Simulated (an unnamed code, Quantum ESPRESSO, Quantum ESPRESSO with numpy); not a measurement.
# Quantum ESPRESSO and the unnamed code on the carriers of KI, part 2 of 4

Aim: do two plane-wave programs agree on the gap, masses and deformation potentials of KI?

Quantum ESPRESSO 7.5 and the unnamed code; DFT LDA, scalar-relativistic, plane waves, PseudoDojo norm-conserving pseudopotentials.

So far, gap on the ground-state mesh (eV): step 2 (ground state, Quantum ESPRESSO) 3.32.

## (3) Bands over the whole zone, Quantum ESPRESSO

A mesh of 16×16×16 points at fixed density shows where the extrema lie and feeds the interpolation.

nscf.in reads:

```
&control
  verbosity = 'high'
   calculation = 'nscf'
   prefix = 'x'
   outdir = './tmp'
   pseudo_dir = './pseudo'
/
&system
  nbnd = 16
   ibrav = 0
   nat = 2
   ntyp = 2
   ecutwfc = 72.0
   occupations = 'fixed'
/
&electrons
  diago_full_acc = .true.
  diago_thr_init = 1.0d-9
   conv_thr = 1.0d-12
   mixing_beta = 0.7
   electron_maxstep = 100
/
ATOMIC_SPECIES
 K      39.0983  K.upf
 I     126.9045  I.upf
CELL_PARAMETERS angstrom
     4.120998031    0.000000000    0.000000000
     0.000000000    4.120998031    0.000000000
     0.000000000    0.000000000    4.120998031
ATOMIC_POSITIONS crystal
 K      0.000000000   0.000000000   0.000000000
 I      0.500000000   0.500000000   0.500000000
K_POINTS automatic
 16 16 16 0 0 0
```

On the command line:

```bash
$ OMP_NUM_THREADS=1 mpirun -n 4 pw.x -nk 4 -in nscf.in > nscf.out
```

Log:

```text
[banner, memory and clock lines left out]
Program PWSCF v.7.5

     Atomic positions and unit cell read from directory:
     ./tmp/x.save/

     Message from routine setup:
     using ibrav=0 with symmetry is DISCOURAGED, use correct ibrav instead

     G-vector sticks info

     bravais-lattice index     =            0
     lattice parameter (alat)  =       7.7876  a.u.
     unit-cell volume          =     472.2846 (a.u.)^3
     number of atoms/cell      =            2
     number of atomic types    =            2
     number of electrons       =        16.00
     number of Kohn-Sham states=           16
     kinetic-energy cutoff     =      72.0000  Ry
     charge density cutoff     =     288.0000  Ry
     Exchange-correlation= SLA  PW   NOGX NOGC
                           (   1   4   0   0   0   0   0)

     celldm(1)=   7.787558  celldm(2)=   0.000000  celldm(3)=   0.000000
     celldm(4)=   0.000000  celldm(5)=   0.000000  celldm(6)=   0.000000

     crystal axes: (cart. coord. in units of alat)
               a(1) = (   1.000000   0.000000   0.000000 )
               a(2) = (   0.000000   1.000000   0.000000 )
               a(3) = (   0.000000   0.000000   1.000000 )

     reciprocal axes: (cart. coord. in units 2 pi/alat)
               b(1) = (  1.000000  0.000000  0.000000 )
               b(2) = (  0.000000  1.000000  0.000000 )
               b(3) = (  0.000000  0.000000  1.000000 )

     PseudoPot. # 1 for K  read from file:
     ./pseudo/K.upf
     Pseudo is Norm-conserving + core correction, Zval =  9.0
     Using radial grid of 2170 points,  6 beta functions with:
                l(1) =   0
                l(2) =   0
                l(3) =   1
                l(4) =   1
                l(5) =   2
                l(6) =   2

     PseudoPot. # 2 for I  read from file:
     ./pseudo/I.upf
     Pseudo is Norm-conserving + core correction, Zval =  7.0
     Using radial grid of 1182 points,  6 beta functions with:
                l(1) =   0
                l(2) =   0
                l(3) =   1
                l(4) =   1
                l(5) =   2
                l(6) =   2

     atomic species   valence    mass     pseudopotential
     K                 9.00    39.09830     K ( 1.00)
     I                 7.00   126.90450     I ( 1.00)

     48 Sym. Ops., with inversion, found

   Cartesian axes

     site n.     atom                  positions (alat units)
         1        K      tau(   1) = (   0.0000000   0.0000000   0.0000000  )
         2        I      tau(   2) = (   0.5000000   0.5000000   0.5000000  )

   Crystallographic axes

     site n.     atom                  positions (cryst. coord.)
         1        K      tau(   1) = (  0.0000000  0.0000000  0.0000000  )
         2        I      tau(   2) = (  0.5000000  0.5000000  0.5000000  )

     number of k points=   165
                       cart. coord. in units 2pi/alat
        k(    1) = (   0.0000000   0.0000000   0.0000000), wk =   0.0004883
        k(    2) = (   0.0000000   0.0000000   0.0625000), wk =   0.0029297
        k(    3) = (   0.0000000   0.0000000   0.1250000), wk =   0.0029297
        k(    4) = (   0.0000000   0.0000000   0.1875000), wk =   0.0029297
        k(    5) = (   0.0000000   0.0000000   0.2500000), wk =   0.0029297
        k(    6) = (   0.0000000   0.0000000   0.3125000), wk =   0.0029297
        [...]

                       cryst. coord.
        k(    1) = (   0.0000000   0.0000000   0.0000000), wk =   0.0004883
        k(    2) = (   0.0000000   0.0000000   0.0625000), wk =   0.0029297
        k(    3) = (   0.0000000   0.0000000   0.1250000), wk =   0.0029297
        k(    4) = (   0.0000000   0.0000000   0.1875000), wk =   0.0029297
        k(    5) = (   0.0000000   0.0000000   0.2500000), wk =   0.0029297
        k(    6) = (   0.0000000   0.0000000   0.3125000), wk =   0.0029297
        [...]

     Dense  grid:    39007 G-vectors     FFT dimensions: (  45,  45,  45)

     The potential is recalculated from file :
     ./tmp/x.save/charge-density

     Starting wfcs are    9 randomized atomic wfcs +    7 random wfcs

     Band Structure Calculation
     Davidson diagonalization with overlap

     Computing kpt #:     1  of    42 on this pool

     Computing kpt #:     2  of    42 on this pool

     Computing kpt #:     3  of    42 on this pool

     Computing kpt #:     4  of    42 on this pool

     Computing kpt #:     5  of    42 on this pool

     Computing kpt #:     6  of    42 on this pool

     Computing kpt #:     7  of    42 on this pool

     Computing kpt #:     8  of    42 on this pool

     Computing kpt #:     9  of    42 on this pool

     Computing kpt #:    10  of    42 on this pool

     Computing kpt #:    11  of    42 on this pool

     Computing kpt #:    12  of    42 on this pool

     Computing kpt #:    13  of    42 on this pool

     Computing kpt #:    14  of    42 on this pool

     Computing kpt #:    15  of    42 on this pool

     Computing kpt #:    16  of    42 on this pool

[...]
Computing kpt #:    35  of    42 on this pool

     Computing kpt #:    36  of    42 on this pool

     Computing kpt #:    37  of    42 on this pool

     Computing kpt #:    38  of    42 on this pool

     Computing kpt #:    39  of    42 on this pool

     Computing kpt #:    40  of    42 on this pool

     Computing kpt #:    41  of    42 on this pool

     Computing kpt #:    42  of    42 on this pool

     ethr =  1.00E-09,  avg # of iterations = 52.4

     End of band structure calculation

          k = 0.0000 0.0000 0.0000 (  4945 PWs)   bands (ev):

   -25.2511  -8.9003  -8.9003  -8.9003  -7.8987   3.2881   3.2881   3.2881
     7.0461   8.0068   8.0068  12.0849  12.0849  12.0849  14.4230  14.4230

          k = 0.0000 0.0000 0.0625 (  4897 PWs)   bands (ev):

   -25.2507  -8.9181  -8.8995  -8.8995  -7.8748   3.1394   3.2901   3.2901
     7.1680   8.0374   8.1313  12.0682  12.0682  12.1022  14.2227  14.4765

          k = 0.0000 0.0000 0.1250 (  4885 PWs)   bands (ev):

   -25.2497  -8.9652  -8.8973  -8.8973  -7.8098   2.7697   3.2959   3.2959
     7.4439   8.1292   8.5101  12.0273  12.0273  12.1527  13.7335  14.6368

          k = 0.0000 0.0000 0.1875 (  4877 PWs)   bands (ev):

   -25.2482  -9.0286  -8.8940  -8.8940  -7.7187   2.3108   3.3045   3.3045
     7.7671   8.2811   9.0920  11.9852  11.9852  12.2322  13.1206  14.8828

     [... levels at further points cut ...]
          k =-0.5000-0.5000-0.5000 (  4776 PWs)   bands (ev):

   -25.2251  -9.0043  -9.0043  -9.0043  -7.1797   1.6366   1.6366   1.6366
     9.2184   9.2184   9.2184  12.8075  12.8075  12.8075  13.3417  13.7690

     highest occupied, lowest unoccupied level (ev):     3.7277    7.0461

     XML data file, pseudopotentials, collected wavefunctions
```

Numbers from this step:

```
gap on the band mesh : 3.318 eV
```

## (4) Effective masses, Quantum ESPRESSO

Central differences along 13 directions give the curvature at each extremum. Two step lengths are used, which the caption names.

bands.in, as its differences from nscf.in of step 3:

```diff
@@ -2,3 +2,3 @@
   verbosity = 'high'
-   calculation = 'nscf'
+   calculation = 'bands'
    prefix = 'x'
@@ -32,3 +32,12 @@
  I      0.500000000   0.500000000   0.500000000
-K_POINTS automatic
- 16 16 16 0 0 0
+K_POINTS crystal
+ 159
+   0.000000000  0.000000000  0.000000000 1
+   0.005247018  0.000000000  0.000000000 1
+   0.000000000  0.005247018  0.000000000 1
+   0.000000000  0.000000000  0.005247018 1
+   0.003710202  0.003710202  0.000000000 1
+   0.003710202 -0.003710202  0.000000000 1
+   0.003710202  0.000000000  0.003710202 1
+   0.003710202  0.000000000 -0.003710202 1
+      [... 151 more points cut here ...]
```

On the command line:

```bash
$ OMP_NUM_THREADS=1 mpirun -n 4 pw.x -nk 4 -in bands.in > bands.out
```

Log:

```text
[banner, memory and clock lines left out]
Program PWSCF v.7.5

     Atomic positions and unit cell read from directory:
     ./tmp/x.save/

     Message from routine setup:
     using ibrav=0 with symmetry is DISCOURAGED, use correct ibrav instead

     G-vector sticks info

     bravais-lattice index     =            0
     lattice parameter (alat)  =       7.7876  a.u.
     unit-cell volume          =     472.2846 (a.u.)^3
     number of atoms/cell      =            2
     number of atomic types    =            2
     number of electrons       =        16.00
     number of Kohn-Sham states=           16
     kinetic-energy cutoff     =      72.0000  Ry
     charge density cutoff     =     288.0000  Ry
     Exchange-correlation= SLA  PW   NOGX NOGC
                           (   1   4   0   0   0   0   0)

     celldm(1)=   7.787558  celldm(2)=   0.000000  celldm(3)=   0.000000
     celldm(4)=   0.000000  celldm(5)=   0.000000  celldm(6)=   0.000000

     crystal axes: (cart. coord. in units of alat)
               a(1) = (   1.000000   0.000000   0.000000 )
               a(2) = (   0.000000   1.000000   0.000000 )
               a(3) = (   0.000000   0.000000   1.000000 )

     reciprocal axes: (cart. coord. in units 2 pi/alat)
               b(1) = (  1.000000  0.000000  0.000000 )
               b(2) = (  0.000000  1.000000  0.000000 )
               b(3) = (  0.000000  0.000000  1.000000 )

     PseudoPot. # 1 for K  read from file:
     ./pseudo/K.upf
     Pseudo is Norm-conserving + core correction, Zval =  9.0
     Using radial grid of 2170 points,  6 beta functions with:
                l(1) =   0
                l(2) =   0
                l(3) =   1
                l(4) =   1
                l(5) =   2
                l(6) =   2

     PseudoPot. # 2 for I  read from file:
     ./pseudo/I.upf
     Pseudo is Norm-conserving + core correction, Zval =  7.0
     Using radial grid of 1182 points,  6 beta functions with:
                l(1) =   0
                l(2) =   0
                l(3) =   1
                l(4) =   1
                l(5) =   2
                l(6) =   2

     atomic species   valence    mass     pseudopotential
     K                 9.00    39.09830     K ( 1.00)
     I                 7.00   126.90450     I ( 1.00)

     48 Sym. Ops., with inversion, found

   Cartesian axes

     site n.     atom                  positions (alat units)
         1        K      tau(   1) = (   0.0000000   0.0000000   0.0000000  )
         2        I      tau(   2) = (   0.5000000   0.5000000   0.5000000  )

   Crystallographic axes

     site n.     atom                  positions (cryst. coord.)
         1        K      tau(   1) = (  0.0000000  0.0000000  0.0000000  )
         2        I      tau(   2) = (  0.5000000  0.5000000  0.5000000  )

     number of k points=   159
                       cart. coord. in units 2pi/alat
        k(    1) = (   0.0000000   0.0000000   0.0000000), wk =   0.0125786
        k(    2) = (   0.0052470   0.0000000   0.0000000), wk =   0.0125786
        k(    3) = (   0.0000000   0.0052470   0.0000000), wk =   0.0125786
        k(    4) = (   0.0000000   0.0000000   0.0052470), wk =   0.0125786
        k(    5) = (   0.0037102   0.0037102   0.0000000), wk =   0.0125786
        k(    6) = (   0.0037102  -0.0037102   0.0000000), wk =   0.0125786
        [...]

                       cryst. coord.
        k(    1) = (   0.0000000   0.0000000   0.0000000), wk =   0.0125786
        k(    2) = (   0.0052470   0.0000000   0.0000000), wk =   0.0125786
        k(    3) = (   0.0000000   0.0052470   0.0000000), wk =   0.0125786
        k(    4) = (   0.0000000   0.0000000   0.0052470), wk =   0.0125786
        k(    5) = (   0.0037102   0.0037102   0.0000000), wk =   0.0125786
        k(    6) = (   0.0037102  -0.0037102   0.0000000), wk =   0.0125786
        [...]

     Dense  grid:    39007 G-vectors     FFT dimensions: (  45,  45,  45)

     The potential is recalculated from file :
     ./tmp/x.save/charge-density

     Starting wfcs are    9 randomized atomic wfcs +    7 random wfcs

     Band Structure Calculation
     Davidson diagonalization with overlap

     Computing kpt #:     1  of    40 on this pool

     Computing kpt #:     2  of    40 on this pool

     Computing kpt #:     3  of    40 on this pool

     Computing kpt #:     4  of    40 on this pool

     Computing kpt #:     5  of    40 on this pool

     Computing kpt #:     6  of    40 on this pool

     Computing kpt #:     7  of    40 on this pool

     Computing kpt #:     8  of    40 on this pool

     Computing kpt #:     9  of    40 on this pool

     Computing kpt #:    10  of    40 on this pool

     Computing kpt #:    11  of    40 on this pool

     Computing kpt #:    12  of    40 on this pool

     Computing kpt #:    13  of    40 on this pool

     Computing kpt #:    14  of    40 on this pool

     Computing kpt #:    15  of    40 on this pool

     Computing kpt #:    16  of    40 on this pool

[...]
Computing kpt #:    33  of    40 on this pool

     Computing kpt #:    34  of    40 on this pool

     Computing kpt #:    35  of    40 on this pool

     Computing kpt #:    36  of    40 on this pool

     Computing kpt #:    37  of    40 on this pool

     Computing kpt #:    38  of    40 on this pool

     Computing kpt #:    39  of    40 on this pool

     Computing kpt #:    40  of    40 on this pool

     ethr =  1.00E-09,  avg # of iterations = 41.4

     End of band structure calculation

          k = 0.0000 0.0000 0.0000 (  4945 PWs)   bands (ev):

   -25.2511  -8.9003  -8.9003  -8.9003  -7.8987   3.2881   3.2881   3.2881
     7.0461   8.0068   8.0068  12.0849  12.0849  12.0849  14.4230  14.4230

          k = 0.0052 0.0000 0.0000 (  4945 PWs)   bands (ev):

   -25.2511  -8.9004  -8.9003  -8.9003  -7.8985   3.2870   3.2881   3.2881
     7.0471   8.0070   8.0076  12.0848  12.0848  12.0850  14.4215  14.4234

          k = 0.0000 0.0052 0.0000 (  4945 PWs)   bands (ev):

   -25.2511  -8.9004  -8.9003  -8.9003  -7.8985   3.2870   3.2881   3.2881
     7.0471   8.0070   8.0076  12.0848  12.0848  12.0850  14.4215  14.4234

          k = 0.0000 0.0000 0.0052 (  4945 PWs)   bands (ev):

   -25.2511  -8.9004  -8.9003  -8.9003  -7.8985   3.2870   3.2881   3.2881
     7.0471   8.0070   8.0076  12.0848  12.0848  12.0850  14.4215  14.4234

     [... levels at further points cut ...]
          k = 0.0303-0.5303-0.5303 (  4844 PWs)   bands (ev):

   -25.2334  -9.0422  -9.0386  -8.8667  -7.4207   1.6514   1.6639   3.6917
     7.3073   9.2945  10.3031  10.3279  12.8740  12.9704  13.5165  13.8019

     XML data file, pseudopotentials, collected wavefunctions
```

Numbers from this step:

```
gap                             : 3.318 eV
least direct gap at the extrema : 3.527 eV
```

Principal masses from central differences at 0.008 and 0.03 1/Å; none where several bands meet, where no mass tensor could be fitted or where the gap at the point is too small for a parabola; 0.04 and 0.08 1/Å away from Γ, extrapolated to zero step, since the plane-wave count jumps with k. Band extrema:

```csv
band,point,k1,k2,k3,valleys in the zone,degeneracy,E - E_VBM (eV),direct gap there (eV),m1 (m_e),m2 (m_e),m3 (m_e),DOS mass of one valley (m_e),conductivity mass (m_e),non-parabolicity (1/eV)
conduction,Γ,0,0,0,1,1,3.318,3.758,0.261,0.261,0.261,0.261,0.261,-
conduction,M,0,0.5,0.5,3,1,3.527,3.527,0.404,0.404,0.646,0.472,0.461,-
valence,M,0,0.5,0.5,3,1,0,3.527,0.285,2.04,2.04,1.06,0.668,-
```

Cartesian directions of the cell. Directional masses, by row:

```csv
band,point,branch from the edge,offset from the edge (eV),m along 100 (m_e),m along 010 (m_e),m along 001 (m_e),m along 110 (m_e),m along 101 (m_e),m along 011 (m_e),m along 111 (m_e)
conduction,Γ,1,0,0.261,0.261,0.261,0.261,0.261,0.261,0.261
conduction,M,1,0,0.646,0.404,0.404,0.497,0.497,0.404,0.461
valence,M,1,0,0.285,2.04,2.04,0.5,0.5,2.04,0.668
```

The refined gap is 3.318 eV, within a few meV of the value on the ground-state mesh. Spin–orbit coupling is left out, and with these heavy atoms it can move the edges and change the masses.

## (5) Transport from the interpolated bands, Quantum ESPRESSO

Boltzmann transport with one relaxation time: doping only moves the chemical potential, and τ drops out of the Seebeck and Hall coefficients.

This step: DFT LDA, scalar-relativistic, plane waves, PseudoDojo norm-conserving pseudopotentials (Quantum ESPRESSO with numpy post-processing).

Numbers from this step:

```yaml
hole_density_of_states_mass_at_300_k: 2.32 m_e, all valleys
electron_density_of_states_mass_at_300_k: 0.267 m_e, all valleys; rough where light
gap_used: 3.318 eV
```

Mean of the diagonal. Table of Seebeck coefficient by n-type doping:

```csv
n-type doping (cm^-3),300 K (μV/K),600 K (μV/K),900 K (μV/K)
1.0e17,-521,-647,-753
1.0e18,-325,-450,-556
3.0e18,-235,-358,-462
1.0e19,-147,-265,-364
3.0e19,-90.3,-196,-283
1.0e20,-80.5,-150,-210
3.0e20,-61.5,-111,-152
1.0e21,-32.3,-63.4,-91.9
```

Mean of the diagonal. The Seebeck coefficient by p-type doping:

```csv
p-type doping (cm^-3),300 K (μV/K),600 K (μV/K),900 K (μV/K)
1.0e17,802,906,977
1.0e18,604,708,778
3.0e18,509,613,684
1.0e19,406,510,580
3.0e19,314,416,486
1.0e20,217,315,384
3.0e20,139,228,294
1.0e21,77.2,148,205
```

Settings: bands on 16×16×16 points, 1115 star functions (5 a point), sums on 96×96×96; no shift of the gap.

The thermal density-of-states mass of electrons, 0.27 mₑ, agrees with 0.26 mₑ from the curvature and the valley count.

## (6) Deformation potentials, Quantum ESPRESSO

Levels of different cells share no zero. Differences between bands need none; single edges are taken against the potential at the nuclei and a deep semicore band.

Numbers from this step:

| Item | Value |
| --- | --- |
| bulk modulus | 19.5 GPa |
| conduction volume potential | -2.875 eV, from the deepest semicore band |
| valence volume potential | 0.246 eV, from the deepest semicore band |
| C11 | 44.9 GPa |
| C12 | 6.8 GPa |
| C44 | 5.8 GPa |
| effective acoustic potentials | 2.88 eV, electrons, as the scattering model takes them: the volume part, with a shear part where a uniaxial potential or b and d were obtained; below cubic symmetry the r.m.s. over the strain directions that were run, each counted once |
| volume deformation potential of the gap | -3.121 eV, dE_gap/dlnV |
| pressure coefficient of the gap | 159.6 meV/GPa |

Central differences at +-0.01; hydro per unit volume strain; trig: xy = yz = xz; mean over a degenerate set; potential at the nuclei: smooth potential under a Gaussian of 0.2 Å, mean over atoms; neither reference gives absolute potentials. Deformation, by row:

```csv
strain,band,point,kx (Å⁻¹),ky (Å⁻¹),kz (Å⁻¹),"dE/d(strain), from the electrostatic potential at the nuclei (eV)",the same from the deepest semicore band (eV),lowest branch less the mean (eV),highest branch less the mean (eV)
hydro,conduction,Γ,0,0,0,-3.575,-2.875,-,-
hydro,conduction,M,0,-0.762,-0.762,0.934,1.633,-,-
hydro,valence,M,0,-0.762,-0.762,-0.454,0.246,-,-
zz,conduction,Γ,0,0,0,-3.561,-2.86,-,-
zz,conduction,M,0,-0.762,-0.762,0.268,0.969,-,-
zz,conduction,M,-0.762,-0.762,0,2.261,2.962,-,-
zz,valence,M,0,-0.762,-0.762,1.58,2.281,-,-
zz,valence,M,-0.762,-0.762,0,-4.527,-3.826,-,-
trig,conduction,Γ,0,0,0,0.019,0.019,-,-
trig,conduction,M,0,-0.762,-0.762,-0.006,-0.006,-,-
trig,valence,M,0,-0.762,-0.762,-0.001,-0.002,-,-
```

One per cent more volume, by uniform scaling, moves the gap of 3.32 eV by -31 meV.

(Continued in part 3 of 4.)

[Launcher and loader lines and one remark on files are left out of these logs.]

[Logs are printed without paths, hosts, clocks, repeated set-up lines and the standing remarks that a program may print on its own settings, such as how far it seeks lower states.]

[Hosts, paths, dates, database ids (printed as entryN), source tags and the programs' standing remarks are cut or masked in the printed files.]
